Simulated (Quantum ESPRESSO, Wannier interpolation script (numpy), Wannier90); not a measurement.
# FeCo: cost and accuracy of the Hall conductivities, part 2 of 2

Cheaper and tighter settings are run for FeCo. Which results move, and what do they cost?

Quantum ESPRESSO and Wannier90; PBE, plane waves, spinors with spin–orbit coupling; Wannier interpolation.

So far. Step 7 (SCF on spinors, Quantum ESPRESSO): The run ends ferromagnetic, in the typed pattern. Step 7 (SCF on spinors, Quantum ESPRESSO): Against the run before, the free energy moves by -247 meV an atom.

**8. Wannier90**

Level of this step: PBE plane-wave DFT on spinors with spin-orbit coupling, PseudoDojo norm-conserving fully relativistic potentials; Wannier functions (Wannier90).

Wannier90 is run for this member, with no localisation steps.

w.win

```
num_wann = 36
num_bands = 74
exclude_bands = 1-16
dis_win_max = 68.38
dis_froz_max = 21.41
dis_num_iter = 100
dis_conv_tol = 1e-7
dis_mix_ratio = 0.8
num_iter = 0
conv_tol = 1e-6
conv_window = 4
num_print_cycles = 50
guiding_centres = true
spinors = true
spn_formatted = true
write_u_matrices = true
begin projections
f=0.500000,0.500000,0.500000:s;p;d
f=0.000000,0.000000,0.000000:s;p;d
end projections
begin unit_cell_cart
ang
 2.85700000 0.00000000 0.00000000
 0.00000000 2.85700000 0.00000000
 0.00000000 0.00000000 2.85700000
end unit_cell_cart
begin atoms_frac
Fe 0.50000000 0.50000000 0.50000000
Co 0.00000000 0.00000000 0.00000000
end atoms_frac
mp_grid = 5 5 5
begin kpoints
 0.0000000000 0.0000000000 0.0000000000
 0.0000000000 0.0000000000 0.2000000000
 0.0000000000 0.0000000000 0.4000000000
 ... (the rest of the uniform mesh)
end kpoints
```

Started as:

```
$ OMP_NUM_THREADS=1 mpirun -n 8 wannier90.x w > wannier90.out
```

The log of the run:

```text
[excerpt: banners, tables of k-points and intermediate centres left out]
                                    SYSTEM
                                    ------
                              Lattice Vectors (Ang)
                    a_1     2.857000   0.000000   0.000000
                    a_2     0.000000   2.857000   0.000000
                    a_3     0.000000   0.000000   2.857000
                   Unit Cell Volume:      23.32012  (Ang^3)
                        Reciprocal-Space Vectors (Ang^-1)
                    b_1     2.199225   0.000000   0.000000
[...]
 All done: wannier90 exiting
```

Numbers from this step:

```
gauge-invariant spread : 19.67 Å²
diagonal spread        : 2.29e-6 Å²
off-diagonal spread    : 16.38 Å²
total spread           : 36.05 Å²
```

Interpolated by postw90 (geninterp) along a path through the zone, the model misses the run's bands near the Fermi energy by 8.3 meV r.m.s. (85 meV at most).

**9. Sums over the zone**

The same sums are made on Wannier90's model.

berry.in

```
seed = w
model = wannier90
reduce_mesh = true
fermi_energy = 18.41455
temperature = 300
threads = 8
electrons = 17
moments = 0.000 0.000 2.872  0.000 -0.000 1.821
meshes = 35 35 35  75 75 75  110 110 110
outer_window = 9.12 68.38
frozen_window = 9.12 21.41
l_leaves_out = 2 5  # p shells of the metals
broadening = 0.1
plane = -0.5 -0.0 -0.5  1 0 0  0 0 1
plane_points = 61
node_window = 0.2
node_mesh = 14
```

Started as:

```
$ python berry.py berry.in
```

The log of the run:

```text
Wannier interpolation of Berry-phase quantities

 bands 74, functions 36, k-points 125 (5 5 5), neighbours 6
 states in the outer window: 64 to 73; frozen: 20 to 24
 subspace: Omega_I = 19.6681 A^2 [...]; least singular value of the projections 2.53e-01; [...]; share on the trial orbitals 0.9804
 total spread 36.0487 A^2
   n      centre (A)                     spread (A^2)
   1    1.4285    1.4285    1.4285     1.6569
   2    1.4285    1.4285    1.4285     1.6960
   3    1.4285    1.4285    1.4285     1.5876
   4    1.4285    1.4285    1.4285     1.6302
   5    1.4285    1.4285    1.4285     1.5876
   6    1.4285    1.4285    1.4285     1.6302
[...]
sums are averaged over 16 operations of the point group (8 with time reversal)
 Fermi level of the model for 17 electrons at 300 K: 18.4168 eV (+2 meV from the typed one)
 model ready after 19 s

 anomalous Hall conductivity at the Fermi level (S/cm)
   mesh            T = 0: yz          zx          xy    |  T: yz          zx          xy       seconds   points summed
   35   35   35          0.0         0.0      -195.4  |         0.0         0.0      -235.1      16.5     42875
   75   75   75          0.0         0.0      -284.1  |         0.0         0.0      -233.8      12.4     36000
  110  110  110          0.0         0.0      -271.8  |         0.0         0.0      -253.2      39.2    117000
 mesh 35 35 35: spin Hall z:xy x:yz y:zx      -7.0     471.2     725.0; orbital    1696.3    1635.8    1619.7; Nernst   0.000   0.000   0.184
 mesh 75 75 75: spin Hall z:xy x:yz y:zx     -11.5     494.7     601.2; orbital    1667.7    1641.1    1603.8; Nernst   0.000   0.000  -0.112
 mesh 110 110 110: spin Hall z:xy x:yz y:zx      -7.4     522.5     639.3; orbital    1684.1    1653.7    1614.1; Nernst   0.000   0.000   0.077
 largest part removed by the averaging on the shifted mesh 35 35 35 (noise of model and mesh): ahc 2, shc 16, ohc 29

 at the Fermi level, T = 300 K: states below 17.000, density of states 1.258 /eV a cell
 anomalous Nernst conductivity yz zx xy (A/(m K)):     0.000     0.000     0.077
 plasma energies xx yy zz (eV):    6.326    6.326    6.253
 spin moment of the model (muB):    0.000    0.000    4.612
 orbital moment about the atoms (muB):   0.0000   0.0000   0.1462
 spin Hall conductivity ((hbar/e) S/cm); rows current, columns field
   x         0.0        0.0        0.0
             0.0        0.0      522.5
             0.0     -639.3        0.0
   y         0.0        0.0     -522.5
             0.0        0.0        0.0
           639.3        0.0        0.0
   z         0.0       -7.4        0.0
             7.4        0.0        0.0
             0.0        0.0        0.0
 orbital (atom-centred) Hall conductivity ((hbar/e) S/cm); rows current, columns field
   x         0.0        0.0        0.0
             0.0        0.0     1653.7
             0.0    -1614.1        0.0
   y         0.0        0.0    -1653.7
             0.0        0.0        0.0
          1614.1        0.0        0.0
   z         0.0     1684.1        0.0
         -1684.1        0.0        0.0
             0.0        0.0        0.0
[...]
curvature map on 61 x 61 points: largest |Omega| x y z (A^2)      320.3        0.0       74.7

 touching points of neighbouring bands within 0.2 eV: 11 found (5 s; the search isn't exhaustive)
    k (fractional)              lower band  E-EF (eV)  Chern number
   0.3807  -0.0113   0.0000       19      -0.035 line or unresolved
  -0.0113   0.3807   0.0000       19      -0.035 line or unresolved
  -0.0163  -0.3606   0.0000       19       0.043 line or unresolved
  -0.3606  -0.0163   0.0000       19       0.043 line or unresolved
   0.0000   0.0000   0.4425       20      -0.182 line or unresolved
  -0.0395   0.4400   0.0000       19      -0.191 line or unresolved
   0.4400  -0.0395   0.0000       19      -0.191 line or unresolved
   0.0940   0.4412   0.0000       19      -0.117 line or unresolved
   0.4412   0.0940   0.0000       19      -0.117 line or unresolved
  -0.0142   0.3667   0.0000       19       0.019 line or unresolved
   0.3667  -0.0142   0.0000       19       0.019 line or unresolved

 done after 100 s
```

Wall time 1.7 min (8 threads); peak memory 0.6 GiB.

The model follows the run's bands within 1.5 eV of the Fermi energy to 8.3 meV r.m.s. and 85 meV at worst, inside the 50 and 400 meV that were set as limits.

On the meshes from coarse to fine the Hall conductivity along the spin axis at 300 K reads -235, -234 and -253 S/cm. The last step changes it by about 8 %.

On the meshes from coarse to fine the spin Hall component z:xy at 300 K reads -7, -12 and -7 (hbar/e) S/cm. The value is small, and the last step changes it by about 4.

**10. Self-consistent run, Quantum ESPRESSO**

The chain is run anew with the cutoff, the self-consistent mesh, the Wannier mesh and the top of the frozen window raised together, so their effects aren't told apart.

Starting order: parallel moments, majority spin along (0.00, 0.00, 1.00).

scf.in

```
&control
  calculation = 'scf', prefix = 'w', outdir = './tmp', pseudo_dir = './pseudo'
/
&system
  ibrav = 0, nat = 2, ntyp = 2
  ecutwfc = 96
  occupations = 'smearing', smearing = 'fd', degauss = 0.003675
  nbnd = 55
  noncolin = .true., lspinorb = .true.
  starting_magnetization(1) = 0.262, angle1(1) = 0.0000, angle2(1) = 0.0000
  starting_magnetization(2) = 0.159, angle1(2) = 0.0000, angle2(2) = 0.0000
/
&electrons
  conv_thr = 1e-09, mixing_beta = 0.4, mixing_mode = 'plain', electron_maxstep = 100
/
CELL_PARAMETERS angstrom
 2.85700000 0.00000000 0.00000000
 0.00000000 2.85700000 0.00000000
 0.00000000 0.00000000 2.85700000
ATOMIC_SPECIES
 Fe 1.0 Fe.upf
 Co 1.0 Co.upf
ATOMIC_POSITIONS crystal
 Fe 0.50000000 0.50000000 0.50000000
 Co 0.00000000 0.00000000 0.00000000
K_POINTS automatic
 9 9 9 0 0 0
```

Started as:

```
$ OMP_NUM_THREADS=1 mpirun -n 8 pw.x -nk 8 -in scf.in > scf.out
```

The log of the run:

```text
[excerpt: banner, timings and solver notes left out]
[banner, memory and clock lines left out]
     bravais-lattice index     =            0
     lattice parameter (alat)  =       5.3989  a.u.
     unit-cell volume          =     157.3719 (a.u.)^3
     number of atoms/cell      =            2
     number of atomic types    =            2
     number of electrons       =        33.00
[...]
xc contribution           =     -91.65072912 Ry
     ewald contribution        =    -367.21606944 Ry
     total magnetization       =    -0.00    -0.00     4.61 Bohr mag/cell
     absolute magnetization    =     4.92 Bohr mag/cell
     convergence has been achieved in  12 iterations
     XML data file, charge density, pseudopotentials, collected wavefunctions
                                        0.00s GPU  (     394 calls)
                                        0.00s GPU  (     394 calls)
[key lines of the parts left out:]
!    total energy              =    -556.69220656 Ry
the Fermi energy is    18.4018 ev
```

Elapsed: 46 s, on 8 MPI ranks; 6.1 min of CPU time.

This step gave:

* Fermi energy: 18.40 eV
* magnetization: 0, 0, 4.61 μB
* absolute magnetization: 4.92 μB

The run ends ferromagnetic, in the typed pattern.

Against the run before, the free energy moves by -13 meV an atom.

**11. Wannier90**

Wannier90 is run for this member, with no localisation steps.

w.win: that of step 8 with these lines changed.

```diff
@@ -3,4 +3,4 @@
 exclude_bands = 1-16
-dis_win_max = 68.38
-dis_froz_max = 21.41
+dis_win_max = 66.0
+dis_froz_max = 22.4
 dis_num_iter = 100
@@ -30,7 +30,7 @@
 end atoms_frac
-mp_grid = 5 5 5
+mp_grid = 6 6 6
 begin kpoints
  0.0000000000 0.0000000000 0.0000000000
- 0.0000000000 0.0000000000 0.2000000000
- 0.0000000000 0.0000000000 0.4000000000
+ 0.0000000000 0.0000000000 0.1666666667
+ 0.0000000000 0.0000000000 0.3333333333
  ... (the rest of the uniform mesh)
```

Started as:

```
$ OMP_NUM_THREADS=1 mpirun -n 8 wannier90.x w > wannier90.out
```

The log of the run:

```text
[excerpt: banners, tables of k-points and intermediate centres left out]
                                    SYSTEM
                                    ------
                              Lattice Vectors (Ang)
                    a_1     2.857000   0.000000   0.000000
                    a_2     0.000000   2.857000   0.000000
                    a_3     0.000000   0.000000   2.857000
                   Unit Cell Volume:      23.32012  (Ang^3)
                        Reciprocal-Space Vectors (Ang^-1)
                    b_1     2.199225   0.000000   0.000000
[...]
 All done: wannier90 exiting
```

Wannier90's subspace iteration was stopped at its cap, which is common practice; the check of the interpolation is the first test of the model.

Numbers from this step:

* gauge-invariant spread: 20.66 Å²
* diagonal spread: 6.67e-6 Å²
* off-diagonal spread: 17.54 Å²
* total spread: 38.20 Å²

**12. Berry-phase sums**

The same sums are made on Wannier90's model.

berry.in

```
seed = w
model = wannier90
reduce_mesh = true
fermi_energy = 18.40182
temperature = 300
threads = 8
electrons = 17
moments = 0.000 -0.000 2.899  -0.000 0.000 1.839
meshes = 36 36 36  72 72 72  108 108 108
outer_window = 9.11 66.0
frozen_window = 9.11 22.4
l_leaves_out = 2 5  # p shells of the metals
broadening = 0.1
plane = -0.5 -0.0 -0.5  1 0 0  0 0 1
plane_points = 61
node_window = 0.2
node_mesh = 14
```

Started as:

```
$ python berry.py berry.in
```

The log of the run:

```text
Wannier interpolation of Berry-phase quantities

 bands 74, functions 36, k-points 216 (6 6 6), neighbours 6
 states in the outer window: 61 to 73; frozen: 20 to 24
 subspace: Omega_I = 20.6637 A^2 [...]; least singular value of the projections 2.52e-01; [...]; share on the trial orbitals 0.9788
 total spread 38.2002 A^2
   n      centre (A)                     spread (A^2)
   1    1.4285    1.4285    1.4285     1.7576
   2    1.4285    1.4285    1.4285     1.8215
   3    1.4285    1.4285    1.4285     1.7159
   4    1.4285    1.4285    1.4285     1.7815
   5    1.4285    1.4285    1.4285     1.7186
   6    1.4285    1.4285    1.4285     1.7816
[...]
sums are averaged over 16 operations of the point group (8 with time reversal)
 Fermi level of the model for 17 electrons at 300 K: 18.4140 eV (+12 meV from the typed one)
 model ready after 18 s

 anomalous Hall conductivity at the Fermi level (S/cm)
   mesh            T = 0: yz          zx          xy    |  T: yz          zx          xy       seconds   points summed
   36   36   36          0.0         0.0      -360.6  |         0.0         0.0      -286.3      19.3     46656
   72   72   72          0.0         0.0      -324.5  |         0.0         0.0      -299.3      15.4     42336
  108  108  108          0.0         0.0      -263.7  |         0.0         0.0      -266.6      38.3    118800
 mesh 36 36 36: spin Hall z:xy x:yz y:zx      -2.1     530.8     615.2; orbital    1699.8    1657.3    1618.1; Nernst   0.000   0.000   0.231
 mesh 72 72 72: spin Hall z:xy x:yz y:zx       0.3     499.1     607.2; orbital    1703.1    1669.4    1626.7; Nernst   0.000   0.000   0.275
 mesh 108 108 108: spin Hall z:xy x:yz y:zx      -0.1     532.0     647.4; orbital    1696.7    1664.0    1621.3; Nernst   0.000   0.000   0.427
 largest part removed by the averaging on the shifted mesh 36 36 36 (noise of model and mesh): ahc 1, shc 61, ohc 23

 at the Fermi level, T = 300 K: states below 17.000, density of states 1.258 /eV a cell
 anomalous Nernst conductivity yz zx xy (A/(m K)):     0.000     0.000     0.427
 plasma energies xx yy zz (eV):    6.306    6.306    6.238
 spin moment of the model (muB):    0.000    0.000    4.619
 orbital moment about the atoms (muB):   0.0000   0.0000   0.1465
 spin Hall conductivity ((hbar/e) S/cm); rows current, columns field
   x         0.0        0.0        0.0
             0.0        0.0      532.0
             0.0     -647.4        0.0
   y         0.0        0.0     -532.0
             0.0        0.0        0.0
           647.4        0.0        0.0
   z         0.0       -0.1        0.0
             0.1        0.0        0.0
             0.0        0.0        0.0
 orbital (atom-centred) Hall conductivity ((hbar/e) S/cm); rows current, columns field
   x         0.0        0.0        0.0
             0.0        0.0     1664.0
             0.0    -1621.3        0.0
   y         0.0        0.0    -1664.0
             0.0        0.0        0.0
          1621.3        0.0        0.0
   z         0.0     1696.7        0.0
         -1696.7        0.0        0.0
             0.0        0.0        0.0
[...]
curvature map on 61 x 61 points: largest |Omega| x y z (A^2)      109.3        0.0       55.5

 touching points of neighbouring bands within 0.2 eV: 13 found (8 s; the search isn't exhaustive)
    k (fractional)              lower band  E-EF (eV)  Chern number
  -0.0140   0.3697   0.0000       19       0.006 line or unresolved
   0.3697  -0.0140   0.0000       19       0.006 line or unresolved
   0.0242  -0.3498   0.0000       19       0.084 line or unresolved
  -0.3498   0.0242   0.0000       19       0.084 line or unresolved
  -0.1265   0.4375   0.0000       19      -0.043 line or unresolved
   0.4375  -0.1265   0.0000       19      -0.043 line or unresolved
   0.0000  -0.4297   0.0315       20      -0.099       -1
  -0.4297   0.0000   0.0315       20      -0.099       -1
   0.4405   0.1689   0.0000       19       0.057 line or unresolved
   0.1689   0.4405   0.0000       19       0.057 line or unresolved
   0.0000   0.0000   0.4357       20      -0.165 line or unresolved
   0.0000  -0.4297  -0.0315       20      -0.099       +1
  -0.4297   0.0000  -0.0315       20      -0.099       +1

 done after 107 s
```

The job ended after 1.8 min (8 threads; peak memory 0.73 GiB; 12 min of CPU time).

The model could not be held against a path, so its sums are not taken as properties.

Numbers from this step:

| Quantity | Value |
| --- | --- |
| least singular value of the projections | 0.2516 |

**13. Trends**

```tsv
run	Hall conductivity along the spin axis (S/cm)	spin Hall conductivity ((hbar/e) S/cm)	miss along the path near the Fermi energy, r.m.s. (eV)
979.6 eV, SCF 6×6×6, Wannier 4×4×4	-248	-36	0.0188
1115.7 eV, SCF 7×7×7, Wannier 5×5×5	-253	-7	0.0083
```

The runs together. The anomalous Hall conductivity by shift of the Fermi energy, zero at the neutral filling:

```tsv
shift of the Fermi energy (eV)	979.6 eV, SCF 6×6×6, Wannier 4×4×4 (S/cm)	1115.7 eV, SCF 7×7×7, Wannier 5×5×5 (S/cm)
-1.50	588	1050
-1.35	-227	-68.4
-1.20	-480	-431
-1.05	-250	-257
-0.95	-142	-275
-0.80	-67.4	-99
-0.65	-27.7	-106
-0.50	-75.7	-118
-0.35	-94.3	-110
-0.20	-310	-219
-0.05	-204	-241
0.00	-248	-253
0.05	-264	-251
0.20	-92.2	-111
0.35	-317	-331
0.50	-940	-689
0.65	-431	-282
0.80	402	109
0.95	642	427
1.05	970	314
1.20	47.2	7.9
1.35	188	184
1.50	-270	137
```

**14. Summary of results**

```
Hall conductivity along the spin axis, 979.6 eV, SCF 6×6×6, Wannier 4×4×4  : -248 S/cm
Hall conductivity along the spin axis, 1115.7 eV, SCF 7×7×7, Wannier 5×5×5 : -253 S/cm
```

What this shows: Runs whose values don't stand are left out. From the first to the last of the runs compared the Hall conductivity along the spin axis goes from -248 to -253 S/cm; the last two runs differ by about 5, less than the last mesh step of their own sums (19), so at the Fermi energy no effect of these settings is shown. In doubt for 979.6 eV, SCF 6×6×6, Wannier 4×4×4: the spin Hall value (on the coarsest mesh the averaging over the point group removed a part that isn't small against it). In doubt for 1115.7 eV, SCF 7×7×7, Wannier 5×5×5: the spin Hall value (on the coarsest mesh the averaging over the point group removed a part that isn't small against it). The spin Hall value goes -36? → -7? (? marks a value in doubt). The net moment goes 4.78 → 4.55 μB, and the miss along the path 19 → 8.3 meV. Only the intrinsic part is computed; wherever there are carriers, scattering adds side-jump and skew parts of either sign. The typed magnetic state was kept; it was not shown to be the lowest, and a real sample may order otherwise.

[Logs and program files are shortened in this print: banners, set-up blocks, solver, clock and traceback lines can be left out without a mark of their own.]

[Logs are printed without paths, hosts, clocks, repeated set-up lines and the standing remarks that a program may print on its own settings, such as how far it seeks lower states.]

[Hosts, paths, dates, database ids (printed as entryN), source tags and the programs' standing remarks are cut or masked in the printed files.]

[Where a cell is said to come from a database of computed structures, the database is the Materials Project.]

[Lattice constants of own cells that a recipe calls measured were typed without a cited source.]

[This study's Quantum ESPRESSO runs used version 7.5.]
